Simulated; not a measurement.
**KPF6 (R-3): the host for defect calculations**

Aim: the runs on the perfect crystal KPF6 (R-3) that a defect calculation needs first.

Calculated with an electronic-structure code; plane-wave PAW DFT, PBEsol; single point of the host's primitive cell on a dense mesh, in the first sound run; inputs show where later runs differ.

### Step 1. Set-up

It takes space group R-3 (No. 148, trigonal). Conventional cell: a = 7.306 Å, b = 7.306 Å, c = 7.076 Å, α = 90.00°, β = 90.00°, γ = 120.00°. Nearest to K lie 12 F at 2.91 Å. Nearest to P lie 6 F at 1.63 Å. Nearest to F lie 1 P at 1.63 Å and 2 K at 2.91 Å. Farther neighbours and most contacts between anions are not listed.

### Step 2. Primitive cell on a dense mesh

A dense mesh gives the host's converged energy, against which the supercell's sampling is tested.

dense/input.yaml reads:

```yaml
crystal:
  lattice:
    - [3.6529428032, 2.1090275107, 2.3586956898]
    - [-3.6529428032, 2.1090275107, 2.3586956898]
    - [0.0, -4.2180550215, 2.3586956898]
  atoms:
    - { symbol: K, position: [0.5, 0.5, 0.5] }
    - { symbol: P, position: [1.0, 0.0, 0.0] }
    - { symbol: F, position: [0.2489950545, 0.9250307762, 0.2268397991] }
    - { symbol: F, position: [0.2268397991, 0.2489950545, 0.9250307762] }
    - { symbol: F, position: [0.0749692238, 0.7731602009, 0.7510049455] }
    - { symbol: F, position: [0.7731602009, 0.7510049455, 0.0749692238] }
    - { symbol: F, position: [0.7510049455, 0.0749692238, 0.7731602009] }
    - { symbol: F, position: [0.9250307762, 0.2268397991, 0.2489950545] }
basis:
  ecutwfc: 420
  xc_grid: 2
hamiltonian:
  xc: pbesol
kpoints:
  mp_grid: { grid: [6, 6, 6] }
scf:
  occupations: { method: fermi_dirac, width: 0.01 }
  max_iter: 80
```

On the command line:

```sh
> dft run input.yaml --threads 8 --pin off --max-ram 22609MiB --backend cpu --events-out ev --progress --plain --runs-dir out
```

Numbers of over 12 decimals in the logs are rounded to 6 here.

The log of the run:

```text
Engine: dft, aarch64-unknown-linux-gnu
Pseudopotentials: kind: paw
Pseudopotential: K, paw, valence charge 9, recommended cutoff 420 eV (normal), K.paw
Pseudopotential: P, paw, valence charge 5, recommended cutoff 420 eV (normal), P.paw
Pseudopotential: F, paw, valence charge 7, recommended cutoff 420 eV (normal), F.paw
Functional definition: PBEsol
  exchange = pbesol_x
  correlation = pbesol_c
Crystal: 8 atoms, lattice volume = 109.031 Å³
Basis set: ecut = 420 eV, 2107 PW (Γ), exchange–correlation on 72×72×72 points (8 copies of the dense FFT grid, shifted against one another)
Bands: 36, of which v1, the nominal top of the filled ones, is band 28 counted from 1 (27 counted from 0)
Symmetry: 6 space group operations
Space group: R-3 (ITA 148), of the structure as read, at distance tolerance 4.8e-5 Å
k-points: 40 of 216
Non-local potential: K, projectors of the file, l = 0: 3, l = 1: 2, l = 2: 2
Non-local potential: P, projectors of the file, l = 0: 2, l = 1: 2, l = 2: 2
Non-local potential: F, projectors of the file, l = 0: 2, l = 1: 2, l = 2: 1
PAW form: soft (Blöchl's): semilocal exchange-correlation on the pseudo side does not see the compensation charge
PAW frozen core: K, regenerated for the run's functional, and the local potential with it (the file was generated under x = pbe(κ = 0.804, μ = 0.219515), c = pbe(β = 0.066725))
PAW frozen core: P, regenerated for the run's functional, and the local potential with it (the file was generated under x = pbe(κ = 0.804, μ = 0.219515), c = pbe(β = 0.066725))
PAW frozen core: F, regenerated for the run's functional, and the local potential with it (the file was generated under x = pbe(κ = 0.804, μ = 0.219515), c = pbe(β = 0.066725))
PAW one-centre angular grid: K, 110 points (default); XC on 64 Gauss nodes
PAW one-centre angular grid: P, 110 points (default); XC on 64 Gauss nodes
PAW one-centre angular grid: F, 110 points (default); XC on 64 Gauss nodes
Initial density: superposition of atomic densities (neutral atoms: chi_scale 0, normalization atom), corrected by the library's trained network
Initial wavefunctions: pseudopotential atomic-orbital guess
Functional: x = pbesol(κ = 0.804, μ = 0.123457), c = pbesol(β = 0.046)
SCF iter   1: F=—  HF=-7064.727854 eV  |F-HF|=—  |Δ(HF+E_count)|=         —  Δρ=1.23e-2  dr2=9.52e-2  ethr=1.77e-3  ⟨swp⟩=8.2  Hψ=7624  notcnv=0
preconditioner: auto → Resta (q_TF=auto, 2.442 Å⁻¹)  ε∞=2.8  [insulator: Δε(μ)=7.113 eV  Ē_g=19.678 eV  σ=0.010 eV  W_gap=1.00  n_scr=24 (ndim 8)  ℏωp=26.6 eV  f_vac=0.187  D(μ)=0.00/eV (n_scr^D=0)  ε∞_Penn≈2.8]
SCF iter   2: F=—  HF=-7064.697170 eV  |F-HF|=—  |Δ(HF+E_count)|=   3.07e-2  Δρ=1.66e-3  dr2=1.05e-3  ethr=1.70e-4  ⟨swp⟩=3.0  Hψ=3121  notcnv=0  defer=79
SCF iter   3: F=—  HF=-7064.697299 eV  |F-HF|=—  |Δ(HF+E_count)|=   1.29e-4  Δρ=8.07e-4  dr2=3.73e-4  ethr=1.88e-6  ⟨swp⟩=2.3  Hψ=2378  notcnv=0  defer=39
automatic band count: iteration 3 solves 35 bands in place of 36: the levels show a gap, and the empty bands left out lie too high to hold charge; the band table lists the bands solved (type scf.n_extra_bands for more)
SCF iter   4: F=—  HF=-7064.697414 eV  |F-HF|=—  |Δ(HF+E_count)|=   1.15e-4  Δρ=3.57e-4  dr2=6.40e-5  ethr=6.65e-7  ⟨swp⟩=2.0  Hψ=2273  notcnv=0  defer=39
SCF iter   5: F=—  HF=-7064.697429 eV  |F-HF|=—  |Δ(HF+E_count)|=   1.46e-5  Δρ=8.14e-5  dr2=3.10e-6  ethr=1.14e-7  ⟨swp⟩=2.0  Hψ=2368  notcnv=0  defer=39
SCF iter   6: F=-7064.697430 eV  HF=-7064.697430 eV  |F-HF|=2.92e-9  |Δ(HF+E_count)|=   1.16e-6  Δρ=8.24e-6  dr2=5.41e-8  ethr=1.95e-10  ⟨swp⟩=2.0  Hψ=4847  notcnv=0
SCF 1 converged in 6 iterations: F = -7064.697430 eV  dr2 = 5.41e-8
  greatest PAW one-centre occupation: 0.986 electrons in one spin orbital (limit 2), on the K atom at site 0 (counted from 0), in its partial waves of l = 0
SCF converged after 6 iterations
Free energy (F): -7064.697430 eV
Harris-Foulkes:  -7064.697430 eV  (|F-HF|=2.92e-9)
Internal energy: -7064.697430 eV  (E = F + TS)
E sigma→0 (E₀):  -7064.697430 eV
Fermi energy:    4.118013 eV
--- Per-component energies (eV) ---
  E_band       = -435.486805
  E_kinetic    = 1576.883925
  E_local      = -4759.447148  (includes V_loc(G=0)·N_el)
  E_nonlocal   = 483.818769
  E_hartree    = 1766.044382
  E_xc         = -668.736015
  E_vxc        = -836.125007  (∫ρ·V_xc dr)
  E_paw        = -2478.235228  (= ΣΔE_a)
  E_vpaw       = -432.730978  (= ΣTr[D̂ρ^β])
  E_aug_tail   = 0.012407  (compensation charges beyond the density's cutoff)
  E_ewald      = -2985.447160
  E_core_change = 0.408637  (= ΣΔE_core)
  E_smearing   = -0.000000  (= −TS)
  E_closure    = -0.000000  (closes the sum)
  Σ components = -7064.697430   (vs F -7064.697430, Δ=0.00e0)
```

Elapsed: 1.9 s, on 8 threads of Arm Neoverse V2, shared host; peak memory 0.52 GiB.

### Step 3. Self-consistent run

This step: plane-wave PAW DFT, PBEsol; single point of the defect-free supercell, a test of its k-points.

System of this step: KPF6 (R-3). The cell holds 64 atoms: 8 K, 8 P and 48 F. Its edges and angles: a = 9.665 Å, b = 9.665 Å, c = 9.665 Å, α = 98.2°, β = 98.2°, γ = 98.2°.

pristine.sampling/input.yaml reads:

```yaml
crystal:
  lattice:
    - [7.3058856063, 4.2180550215, 4.7173913795]
    - [-7.3058856063, 4.2180550215, 4.7173913795]
    - [0.0, -8.436110043, 4.7173913795]
  atoms:
    - { symbol: K, position: [0.25, 0.25, 0.25] }
    - { symbol: P, position: [0.0, 0.0, 0.0] }
    - { symbol: F, position: [0.1244975272, 0.4625153881, 0.1134198996] }
    - { symbol: F, position: [0.1134198996, 0.1244975272, 0.4625153881] }
    - { symbol: F, position: [0.0374846119, 0.3865801004, 0.3755024728] }
    - { symbol: F, position: [0.3865801004, 0.3755024728, 0.0374846119] }
    - { symbol: F, position: [0.3755024728, 0.0374846119, 0.3865801004] }
    - { symbol: F, position: [0.4625153881, 0.1134198996, 0.1244975272] }
    - { symbol: K, position: [0.25, 0.25, 0.75] }
    - { symbol: P, position: [0.0, 0.0, 0.5] }
    - { symbol: F, position: [0.1244975272, 0.4625153881, 0.6134198996] }
    - { symbol: F, position: [0.1134198996, 0.1244975272, 0.9625153881] }
    - { symbol: F, position: [0.0374846119, 0.3865801004, 0.8755024728] }
    - { symbol: F, position: [0.3865801004, 0.3755024728, 0.5374846119] }
    - { symbol: F, position: [0.3755024728, 0.0374846119, 0.8865801004] }
    - { symbol: F, position: [0.4625153881, 0.1134198996, 0.6244975272] }
    - { symbol: K, position: [0.25, 0.75, 0.25] }
    - { symbol: P, position: [0.0, 0.5, 0.0] }
    - { symbol: F, position: [0.1244975272, 0.9625153881, 0.1134198996] }
    - { symbol: F, position: [0.1134198996, 0.6244975272, 0.4625153881] }
    - { symbol: F, position: [0.0374846119, 0.8865801004, 0.3755024728] }
    - { symbol: F, position: [0.3865801004, 0.8755024728, 0.0374846119] }
    - { symbol: F, position: [0.3755024728, 0.5374846119, 0.3865801004] }
    - { symbol: F, position: [0.4625153881, 0.6134198996, 0.1244975272] }
    - { symbol: K, position: [0.25, 0.75, 0.75] }
    - { symbol: P, position: [0.0, 0.5, 0.5] }
    - { symbol: F, position: [0.1244975272, 0.9625153881, 0.6134198996] }
    - { symbol: F, position: [0.1134198996, 0.6244975272, 0.9625153881] }
    - { symbol: F, position: [0.0374846119, 0.8865801004, 0.8755024728] }
    - { symbol: F, position: [0.3865801004, 0.8755024728, 0.5374846119] }
    - { symbol: F, position: [0.3755024728, 0.5374846119, 0.8865801004] }
    - { symbol: F, position: [0.4625153881, 0.6134198996, 0.6244975272] }
    - { symbol: K, position: [0.75, 0.25, 0.25] }
    - { symbol: P, position: [0.5, 0.0, 0.0] }
    - { symbol: F, position: [0.6244975272, 0.4625153881, 0.1134198996] }
    - { symbol: F, position: [0.6134198996, 0.1244975272, 0.4625153881] }
    - { symbol: F, position: [0.5374846119, 0.3865801004, 0.3755024728] }
    - { symbol: F, position: [0.8865801004, 0.3755024728, 0.0374846119] }
    - { symbol: F, position: [0.8755024728, 0.0374846119, 0.3865801004] }
    - { symbol: F, position: [0.9625153881, 0.1134198996, 0.1244975272] }
    - { symbol: K, position: [0.75, 0.25, 0.75] }
    - { symbol: P, position: [0.5, 0.0, 0.5] }
    - { symbol: F, position: [0.6244975272, 0.4625153881, 0.6134198996] }
    - { symbol: F, position: [0.6134198996, 0.1244975272, 0.9625153881] }
    - { symbol: F, position: [0.5374846119, 0.3865801004, 0.8755024728] }
    - { symbol: F, position: [0.8865801004, 0.3755024728, 0.5374846119] }
    - { symbol: F, position: [0.8755024728, 0.0374846119, 0.8865801004] }
    - { symbol: F, position: [0.9625153881, 0.1134198996, 0.6244975272] }
    - { symbol: K, position: [0.75, 0.75, 0.25] }
    - { symbol: P, position: [0.5, 0.5, 0.0] }
    - { symbol: F, position: [0.6244975272, 0.9625153881, 0.1134198996] }
    - { symbol: F, position: [0.6134198996, 0.6244975272, 0.4625153881] }
    - { symbol: F, position: [0.5374846119, 0.8865801004, 0.3755024728] }
    - { symbol: F, position: [0.8865801004, 0.8755024728, 0.0374846119] }
    - { symbol: F, position: [0.8755024728, 0.5374846119, 0.3865801004] }
    - { symbol: F, position: [0.9625153881, 0.6134198996, 0.1244975272] }
    - { symbol: K, position: [0.75, 0.75, 0.75] }
    - { symbol: P, position: [0.5, 0.5, 0.5] }
    - { symbol: F, position: [0.6244975272, 0.9625153881, 0.6134198996] }
    - { symbol: F, position: [0.6134198996, 0.6244975272, 0.9625153881] }
    - { symbol: F, position: [0.5374846119, 0.8865801004, 0.8755024728] }
    - { symbol: F, position: [0.8865801004, 0.8755024728, 0.5374846119] }
    - { symbol: F, position: [0.8755024728, 0.5374846119, 0.8865801004] }
    - { symbol: F, position: [0.9625153881, 0.6134198996, 0.6244975272] }
basis:
  ecutwfc: 420
  xc_grid: 2
hamiltonian:
  xc: pbesol
kpoints:
  mp_grid: { grid: [1, 1, 1], shift: [0.25, 0.25, 0.25] }
scf:
  occupations: { method: fermi_dirac, width: 0.01 }
  max_iter: 80
```

The log of the run:

```text
[...]
Crystal: 64 atoms, lattice volume = 872.245 Å³
Basis set: ecut = 420 eV, 17013 PW (Γ), exchange–correlation on 144×144×144 points (8 copies of the dense FFT grid, shifted against one another)
Bands: 288, of which v1, the nominal top of the filled ones, is band 224 counted from 1 (223 counted from 0)
Symmetry: 48 space group operations
[...]
k-points: 1
[...]
SCF iter   1: F=—  HF=-56517.824911 eV  |F-HF|=—  |Δ(HF+E_count)|=         —  Δρ=1.24e-2  dr2=7.64e-1  ethr=1.77e-3  ⟨swp⟩=7.0  Hψ=1366  notcnv=0  defer=43
[...]
SCF iter   6: F=-56517.577578 eV  HF=-56517.577578 eV  |F-HF|=5.68e-8  |Δ(HF+E_count)|=   7.51e-6  Δρ=6.35e-6  dr2=2.70e-7  ethr=1.95e-10  ⟨swp⟩=2.0  Hψ=893  notcnv=0
SCF 1 converged in 6 iterations: F = -56517.577578 eV  dr2 = 2.70e-7
[...]
SCF converged after 6 iterations
Free energy (F): -56517.577578 eV
[...]
Internal energy: -56517.577578 eV  (E = F + TS)
E sigma→0 (E₀):  -56517.577578 eV
Fermi energy:    4.393261 eV
[...]
```

Wall time 6.7 s (8 threads); peak memory 1.5 GiB.

Numbers from this step:

| Item | Value |
| --- | --- |
| energy over dense mesh | 2.91e-5 eV/atom |

[end of part 1 of 2]

[Logs are printed without paths, hosts, clocks, repeated set-up lines and the standing remarks that a program may print on its own settings, such as how far it seeks lower states.]

[Hosts, paths, dates, database ids (printed as entryN), source tags and the programs' standing remarks are cut or masked in the printed files.]

[Runs of the host that timed out are not shown.]

[For some hosts the program warned that the k-mesh of the response run may be too coarse for force constants and the static dielectric constant; such warnings are not always shown.]
